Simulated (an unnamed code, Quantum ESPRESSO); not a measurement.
# Thickness dependence of 1T-CaI2, part 2 of 7

Aim: screening, gap and ionisation potential of 1T-CaI2 against the number of layers.

Quantum ESPRESSO 7.5; plane-wave DFT, vdW-DF-cx, GBRV ultrasoft pseudopotentials made under PBE; geometry by the unnamed code with PAW datasets.

So far: The starting structure; Geometry from the unnamed code, 1 layer.

## 3. SCF with pw.x, 1 layer: no field

The zero-field run is the reference. tefield and dipfield are on already, so that all runs share k-points and boundary.

Level of this step: plane-wave DFT, vdW-DF-cx, GBRV ultrasoft pseudopotentials made under PBE (Quantum ESPRESSO 7.5). input_dft overrides the functional of the files.

n1.f0.in

```
&control
  prefix = 'n1.f0'
  outdir = './out'
  pseudo_dir = './pseudo'
  calculation = 'scf'
  tprnfor = .true.
  tefield = .true.
  dipfield = .true.
/
&system
  ibrav = 0
  nat = 3
  ntyp = 2
  ecutwfc = 40
  ecutrho = 200
  input_dft = 'vdw-df-cx'
  occupations = 'smearing'
  smearing = 'fd'
  degauss = 0.004
  edir = 3
  emaxpos = 0.97
  eopreg = 0.04
  eamp = 0.0
  nbnd = 16
/
&electrons
  conv_thr = 1e-09
  mixing_beta = 0.4
  electron_maxstep = 120
  mixing_mode = 'plain'
/
ATOMIC_SPECIES
  I   126.9045  i_pbe_v1.uspp.F.UPF
  Ca  40.0780  ca_pbe_v1.uspp.F.UPF
CELL_PARAMETERS angstrom
  4.54340452112159 0.00000000000000 0.00000000000000
  -2.27170226056080 3.93470373496037 0.00000000000000
  0.00000000000000 0.00000000000000 20.22359468090000
ATOMIC_POSITIONS crystal
  I   0.666666666667 0.333333333333 0.412700806829
  Ca  0.000000000000 0.000000000000 0.499999829996
  I   0.333333333333 0.666666666667 0.587299363175
K_POINTS automatic
  6 6 1 0 0 0
```

Started as:

```sh
$ OMP_NUM_THREADS=1 mpirun -n 4 pw.x -nk 2 -in n1.f0.in > n1.f0.out
```

The log of the run:

```text
Program PWSCF v.7.5 starts
[citation notice left out]

     Parallel version (MPI & OpenMP), running on       4 processor cores
     Number of MPI processes:                 4
     Threads/MPI process:                     1

     MPI processes distributed on     1 nodes
[...]
Current dimensions of program PWSCF are:
     Max number of different atomic species (ntypx) = 10
     Max number of k-points (npk) =  40000
     Max angular momentum in pseudopotentials (lmaxx) =  4
     Presently no symmetry can be used with electric field

     IMPORTANT: XC functional enforced from input :
     Exchange-correlation= VDW-DF-CX
                           (   1   4  27   0   1   0   0)
     Any further DFT definition will be discarded
     Please, verify this is what you really want

     K-points division:     npool     =       2
     R & G space division:  proc/nbgrp/npool/nimage =       2
     Subspace diagonalization in iterative solution of the eigenvalue problem:
     a serial algorithm will be used

     Parallelization info
     --------------------
     sticks:   dense  smooth     PW     G-vecs:    dense   smooth      PW
     Min         513     408    126                58345    41746    7256
     Max         514     409    127                58354    41747    7265
     Sum        1027     817    253               116699    83493   14521

     Using Slab Decomposition

     bravais-lattice index     =            0
     lattice parameter (alat)  =       8.5858  a.u.
     unit-cell volume          =    2439.7672 (a.u.)^3
     number of atoms/cell      =            3
     number of atomic types    =            2
     number of electrons       =        24.00
     number of Kohn-Sham states=           16
     kinetic-energy cutoff     =      40.0000  Ry
     charge density cutoff     =     200.0000  Ry
     scf convergence threshold =      1.0E-09
     mixing beta               =       0.4000
     number of iterations used =            8  plain     mixing
     Exchange-correlation= VDW-DF-CX
                           (   1   4  27   0   1   0   0)

     celldm(1)=   8.585790  celldm(2)=   0.000000  celldm(3)=   0.000000
     celldm(4)=   0.000000  celldm(5)=   0.000000  celldm(6)=   0.000000

     crystal axes: (cart. coord. in units of alat)
               a(1) = (   1.000000   0.000000   0.000000 )
               a(2) = (  -0.500000   0.866025   0.000000 )
               a(3) = (   0.000000   0.000000   4.451198 )

     reciprocal axes: (cart. coord. in units 2 pi/alat)
               b(1) = (  1.000000  0.577350 -0.000000 )
               b(2) = (  0.000000  1.154701  0.000000 )
               b(3) = (  0.000000 -0.000000  0.224659 )

     PseudoPot. # 1 for I  read from file:
     ./pseudo/i_pbe_v1.uspp.F.UPF
     Pseudo is Ultrasoft + core correction, Zval =  7.0
     Generated by new atomic code, or converted to UPF format
     Using radial grid of  893 points,  6 beta functions with:
                l(1) =   0
                l(2) =   0
                l(3) =   1
                l(4) =   1
                l(5) =   2
                l(6) =   2
     Q(r) pseudized with  8 coefficients,  rinner =    1.500   1.500   1.500
                                                       1.500   1.500

     PseudoPot. # 2 for Ca read from file:
     ./pseudo/ca_pbe_v1.uspp.F.UPF
     Pseudo is Ultrasoft + core correction, Zval = 10.0
     Generated by new atomic code, or converted to UPF format
     Using radial grid of  845 points,  6 beta functions with:
                l(1) =   0
                l(2) =   0
                l(3) =   1
                l(4) =   1
                l(5) =   2
                l(6) =   2
     Q(r) pseudized with  8 coefficients,  rinner =    1.500   1.500   1.500
                                                       1.500   1.500

     atomic species   valence    mass     pseudopotential
     I                 7.00   126.90450     I ( 1.00)
     Ca               10.00    40.07800     Ca( 1.00)

     No symmetry found

   Cartesian axes

     site n.     atom                  positions (alat units)
         1        I      tau(   1) = (   0.5000000   0.2886751   1.8370131  )
         2        Ca     tau(   2) = (   0.0000000   0.0000000   2.2255984  )
         3        I      tau(   3) = (  -0.0000000   0.5773503   2.6141860  )

     number of k points=    20  Fermi-Dirac smearing, width (Ry)=  0.0040
                       cart. coord. in units 2pi/alat
        k(    1) = (   0.0000000   0.0000000   0.0000000), wk =   0.0555556
        k(    2) = (   0.0000000   0.1924501   0.0000000), wk =   0.1111111
        k(    3) = (   0.0000000   0.3849002   0.0000000), wk =   0.1111111
        k(    4) = (   0.0000000  -0.5773503   0.0000000), wk =   0.0555556
        k(    5) = (   0.1666667   0.0962250   0.0000000), wk =   0.1111111
        k(    6) = (   0.1666667   0.2886751   0.0000000), wk =   0.1111111
        k(    7) = (   0.1666667   0.4811252   0.0000000), wk =   0.1111111
        k(    8) = (   0.1666667  -0.4811252   0.0000000), wk =   0.1111111
        k(    9) = (   0.1666667  -0.2886751   0.0000000), wk =   0.1111111
        k(   10) = (   0.1666667  -0.0962250   0.0000000), wk =   0.1111111
[...]
k(   20) = (  -0.5000000  -0.8660254   0.0000000), wk =   0.0555556

     Dense  grid:   116699 G-vectors     FFT dimensions: (  40,  40, 180)

     Smooth grid:    83493 G-vectors     FFT dimensions: (  36,  36, 160)

     Check: negative core charge=   -0.000002

     Initial potential from superposition of free atoms

     starting charge      23.9943, renormalised to      24.0000

     negative rho (up, down):  1.198E-04 0.000E+00

     %%%%%%%%%%%%%%%%%%%%%%%%%%%%%%%%%%%%%%%%%%%%%%%%%%%%%%%%%%%%%%%%%%%%%%%%
     %                                                                      %
     % You are using vdW-DF, which was implemented by the Thonhauser group. %
     % Please cite the following two papers that made this development      %
     % possible and the two reviews that describe the various versions:     %
     %                                                                      %
     %   T. Thonhauser et al., PRL 115, 136402 (2015).                      %
     %   T. Thonhauser et al., PRB 76, 125112 (2007).                       %
     %   K. Berland et al., Rep. Prog. Phys. 78, 066501 (2015).             %
[...]
Adding external electric field

     Computed dipole along edir(3) :
        Dipole               -0.0000 Ry au,         -0.0000 Debye
        Dipole field         -0.0000 Ry au,

        Potential amp.        0.0000 Ry
        Total length         36.6884 bohr

     Starting wfcs are   18 randomized atomic wfcs

     Self-consistent Calculation

     iteration #  1     ecut=    40.00 Ry     beta= 0.40
     Davidson diagonalization with overlap
     ethr =  1.00E-02,  avg # of iterations =  2.0

     Threshold (ethr) on eigenvalues was too large:
     Diagonalizing with lowered threshold

     Davidson diagonalization with overlap
     ethr =  1.12E-04,  avg # of iterations =  4.2

     negative rho (up, down):  1.073E-04 0.000E+00

     Adding external electric field

     Computed dipole along edir(3) :
        Dipole                0.0002 Ry au,          0.0005 Debye
        Dipole field          0.0000 Ry au,

        Potential amp.       -0.0001 Ry
        Total length         36.6884 bohr

     total energy              =    -205.90936057 Ry
     estimated scf accuracy    <       0.02878043 Ry

     iteration #  2     ecut=    40.00 Ry     beta= 0.40
[...]
negative rho (up, down):  9.926E-05 0.000E+00

[...]
Dipole               -0.0003 Ry au,         -0.0007 Debye
[...]
total energy              =    -205.91349352 Ry
     estimated scf accuracy    <       0.00487135 Ry

     iteration #  3     ecut=    40.00 Ry     beta= 0.40
[...]
negative rho (up, down):  9.462E-05 0.000E+00

[...]
Dipole                0.0003 Ry au,          0.0006 Debye
[...]
total energy              =    -205.91460996 Ry
     estimated scf accuracy    <       0.00082580 Ry

     iteration #  4     ecut=    40.00 Ry     beta= 0.40
[...]
negative rho (up, down):  9.144E-05 0.000E+00

[...]
Dipole               -0.0003 Ry au,         -0.0008 Debye
[...]
total energy              =    -205.91481664 Ry
     estimated scf accuracy    <       0.00009182 Ry

     iteration #  5     ecut=    40.00 Ry     beta= 0.40
[...]
negative rho (up, down):  8.999E-05 0.000E+00

[...]
Dipole                0.0006 Ry au,          0.0016 Debye
[...]
total energy              =    -205.91485845 Ry
     estimated scf accuracy    <       0.00000435 Ry

     iteration #  6     ecut=    40.00 Ry     beta= 0.40
[...]
negative rho (up, down):  8.934E-05 0.000E+00

[...]
Dipole               -0.0002 Ry au,         -0.0005 Debye
[...]
total energy              =    -205.91486091 Ry
     estimated scf accuracy    <       0.00000162 Ry

     iteration #  7     ecut=    40.00 Ry     beta= 0.40
[...]
negative rho (up, down):  8.909E-05 0.000E+00

[...]
Dipole                0.0000 Ry au,          0.0001 Debye
[...]
total energy              =    -205.91486128 Ry
     estimated scf accuracy    <       0.00000012 Ry

     iteration #  8     ecut=    40.00 Ry     beta= 0.40
[...]
negative rho (up, down):  8.899E-05 0.000E+00

[...]
Dipole               -0.0000 Ry au,         -0.0000 Debye
[...]
total energy              =    -205.91486136 Ry
     estimated scf accuracy    <       0.00000023 Ry

     iteration #  9     ecut=    40.00 Ry     beta= 0.40
[...]
negative rho (up, down):  8.894E-05 0.000E+00

[...]
Dipole               -0.0000 Ry au,         -0.0000 Debye
[...]
total energy              =    -205.91486143 Ry
     estimated scf accuracy    <          1.7E-09 Ry

     iteration # 10     ecut=    40.00 Ry     beta= 0.40
[...]
negative rho (up, down):  8.886E-05 0.000E+00

[...]
Dipole               -0.0000 Ry au,         -0.0000 Debye
[...]
End of self-consistent calculation

          k = 0.0000 0.0000 0.0000 ( 10439 PWs)   bands (ev):

   -43.3469 -24.3695 -24.3399 -24.3399 -14.7827 -14.4780  -5.5463  -4.3284
    -4.3284  -4.0025  -3.7033  -3.7033   0.8284   0.9822   0.9822   1.1908

          k = 0.0000 0.1925 0.0000 ( 10459 PWs)   bands (ev):

   -43.3466 -24.3670 -24.3484 -24.3416 -14.7094 -14.4625  -5.4418  -4.7447
    -4.3516  -4.2385  -3.8808  -3.8568   0.7423   1.2367   1.3023   1.4652

          k = 0.0000 0.3849 0.0000 ( 10443 PWs)   bands (ev):

   -43.3459 -24.3663 -24.3611 -24.3449 -14.5526 -14.4347  -5.5199  -5.2219
    -4.6523  -4.3835  -4.1428  -4.0430   0.4070   1.6183   1.6849   1.9370

          k = 0.0000-0.5774 0.0000 ( 10426 PWs)   bands (ev):

   -43.3455 -24.3742 -24.3591 -24.3466 -14.4501 -14.4410  -5.8029  -5.3623
    -4.3938  -4.3461  -4.3437  -4.3280   0.2688   1.7470   1.8917   2.3700

          k = 0.1667 0.0962 0.0000 ( 10459 PWs)   bands (ev):

   -43.3466 -24.3670 -24.3484 -24.3416 -14.7094 -14.4625  -5.4418  -4.7447
    -4.3516  -4.2385  -3.8808  -3.8568   0.7423   1.2367   1.3023   1.4651

          k = 0.1667 0.2887 0.0000 ( 10419 PWs)   bands (ev):

   -43.3461 -24.3634 -24.3594 -24.3457 -14.5944 -14.4401  -5.3881  -5.0654
    -4.6583  -4.4757  -4.1448  -3.9549   0.8853   1.0203   1.7410   1.8160

[...]
the Fermi energy is    -1.4738 ev

!    total energy              =    -205.91486146 Ry
     estimated scf accuracy    <          9.3E-10 Ry
     smearing contrib. (-TS)   =      -0.00000000 Ry
     internal energy E=F+TS    =    -205.91486146 Ry

     The total energy is F=E-TS. E is the sum of the following terms:
     one-electron contribution =    -441.39084311 Ry
     hartree contribution      =     221.97126078 Ry
     xc contribution           =    -108.07926534 Ry
     ewald contribution        =     121.58398621 Ry
     electric field correction =       0.00000000 Ry

     convergence has been achieved in  10 iterations

     negative rho (up, down):  8.886E-05 0.000E+00

     Forces acting on atoms (cartesian axes, Ry/au):

     atom    1 type  1   force =     0.00000018    0.00000011    0.00442633
     atom    2 type  2   force =    -0.00000017   -0.00000015    0.00000161
     atom    3 type  1   force =    -0.00000001    0.00000004   -0.00442795

     Total force =     0.006261     Total SCF correction =     0.000010

[...]
=------------------------------------------------------------------------------=
   JOB DONE.
=------------------------------------------------------------------------------=
[...]
```

Read from the output:

| Item | Value |
| --- | --- |
| free energy | -2801.6144 eV |
| Fermi energy | -1.474 eV |
| dipole along the normal | 0 e·Å |
| valence top, on the run's zero | -3.703 eV |
| conduction bottom, on the run's zero | 0.2688 eV |
| gap by band count | 3.972 eV |

The run needed 10 iterations to bring the estimated error under 1e-09 Ry; the largest force on any atom, held or free, is 0.11 eV/Å.

## 4. Potential by pp.x, 1 layer

The vacuum level is read from the electrostatic potential (plot_num = 11), averaged over planes.

n1.f0.pot.in

```
&inputpp
  prefix = 'n1.f0'
  outdir = './out'
  filplot = 'n1.f0.pot.dat'
  plot_num = 11
/
```

Started as:

```sh
$ OMP_NUM_THREADS=1 mpirun -n 4 pp.x -in n1.f0.pot.in > n1.f0.pot.out
```

The log of the run:

```text
[banner, memory and clock lines left out]
Program POST-PROC v.7.5 starts

          URL

     ./out/n1.f0.save/

     IMPORTANT: XC functional enforced from input :
     Exchange-correlation= VDW-DF-CX
                           (   1   4  27   0   1   0   0)
     Any further DFT definition will be discarded
     Please, verify this is what you really want

     Check: negative core charge=   -0.000002

     negative rho (up, down):  8.886E-05 0.000E+00

     %%%%%%%%%%%%%%%%%%%%%%%%%%%%%%%%%%%%%%%%%%%%%%%%%%%%%%%%%%%%%%%%%%%%%%%%
     %                                                                      %
     % You are using vdW-DF, which was implemented by the Thonhauser group. %
     % possible and the two reviews that describe the various versions:     %
     %                                                                      %
     %                                                                      %
     % If you are calculating stress with vdW-DF, please also cite:         %
     %                                                                      %
     %                                                                      %
     %%%%%%%%%%%%%%%%%%%%%%%%%%%%%%%%%%%%%%%%%%%%%%%%%%%%%%%%%%%%%%%%%%%%%%%%

     %%%%%%%%%%%%%%%%%%%%%%%%%%%%%%%%%%%%%%%%%%%%%%%%%%%%%%%%%%%%%%%%%%%%%%%%
     %                                                                      %
     %  vdW-DF NEWS:                                                        %
     %                                                                      %
     %  * vdW-DF3 is now available. DOI: 10.1021/acs.jctc.0c00471           %
     %    use with input_dft = 'vdW-DF3-opt1' or 'vdW-DF3-opt2'             %
     %                                                                      %
     %  * Unscreened and range-separated hybrid vdW-DF-cx functionals       %
     %    DOI: 10.1063/1.4986522 and 10.1088/1361-648X/ac2ad2               %
     %    use with input_dft = 'vdW-DF-cx0'    and 'vdW-DF-ahcx'            %
     %  * Unscreened and range-separated hybrid vdW-DF2-b86r functionals    %
     %    DOI: 10.1063/1.4986522 and DOI: 10.1103/PhysRevX.12.041003        %
     %    use with input_dft = 'vdW-DF2-br0' and 'vdW-DF2-ahbr'             %
     %                                                                      %
     %%%%%%%%%%%%%%%%%%%%%%%%%%%%%%%%%%%%%%%%%%%%%%%%%%%%%%%%%%%%%%%%%%%%%%%%

     Adding external electric field

     Computed dipole along edir(3) :
        Dipole               -0.0000 Ry au,         -0.0000 Debye
        Dipole field         -0.0000 Ry au,

        Potential amp.        0.0000 Ry
        Total length         36.6884 bohr

     Calling punch_plot, plot_num =  11

     Adding external electric field

     Computed dipole along edir(3) :
        Dipole               -0.0000 Ry au,         -0.0000 Debye
        Dipole field         -0.0000 Ry au,

        Potential amp.        0.0000 Ry
        Total length         36.6884 bohr

     Writing data to file  n1.f0.pot.dat
     Message from routine chdens:
     namelist plot not found or invalid, exiting

Note: The following floating-point exceptions are signalling: IEEE_UNDERFLOW_FLAG
Note: The following floating-point exceptions are signalling: IEEE_UNDERFLOW_FLAG
Note: The following floating-point exceptions are signalling: IEEE_UNDERFLOW_FLAG
Note: The following floating-point exceptions are signalling: IEEE_UNDERFLOW_FLAG
```

Numbers from this step:

| Property | Result |
| --- | --- |
| slope of the potential above | 4.59e-5 eV/Å |
| upper vacuum line continued to the top atoms, over the valence top | 6.834 eV |
| slope of the potential below | -3.32e-5 eV/Å |
| lower vacuum line continued to the bottom atoms, over the valence top | 6.834 eV |
| vacuum level at the upper face over the valence top of the mesh | 6.834 eV |
| vacuum level at the lower face over the valence top of the mesh | 6.834 eV |

Electrostatic potential energy of an electron, with the sawtooth; zero at the highest filled level of the SCF mesh. Potential energy, planar mean against z:

```csv
z (Å),"potential energy, planar mean (eV)"
0.0,6.83
0.5,6.83
1.0,6.83
1.5,6.83
2.0,6.83
2.5,6.83
3.0,6.83
3.5,6.83
4.0,6.83
4.5,6.83
5.0,6.83
5.5,6.82
6.0,6.78
6.5,6.63
7.0,5.96
7.5,2.88
8.0,-4.82
8.5,-7.38
9.0,-2.24
9.5,-0.873
10.0,-5.30
10.5,-2.98
11.0,-0.299
11.5,-5.54
12.0,-7.17
12.5,-0.453
13.0,5.17
13.5,6.45
14.0,6.74
14.5,6.81
15.0,6.83
15.5,6.83
16.0,6.83
16.5,6.83
17.0,6.83
17.5,6.83
18.0,6.83
18.5,6.83
19.0,6.83
19.5,6.83
20.0,6.83
```

(Continued in part 3 of 7.)

[Logs are printed without paths, hosts, clocks, repeated set-up lines and the standing remarks that a program may print on its own settings, such as how far it seeks lower states.]

[Hosts, paths, dates, database ids (printed as entryN), source tags and the programs' standing remarks are cut or masked in the printed files.]

[Maps of the electrostatic potential energy from the unnamed code leave out the sawtooth potential of an applied field or a dipole correction, so their vacuum need not be flat; planar profiles and work functions include it.]
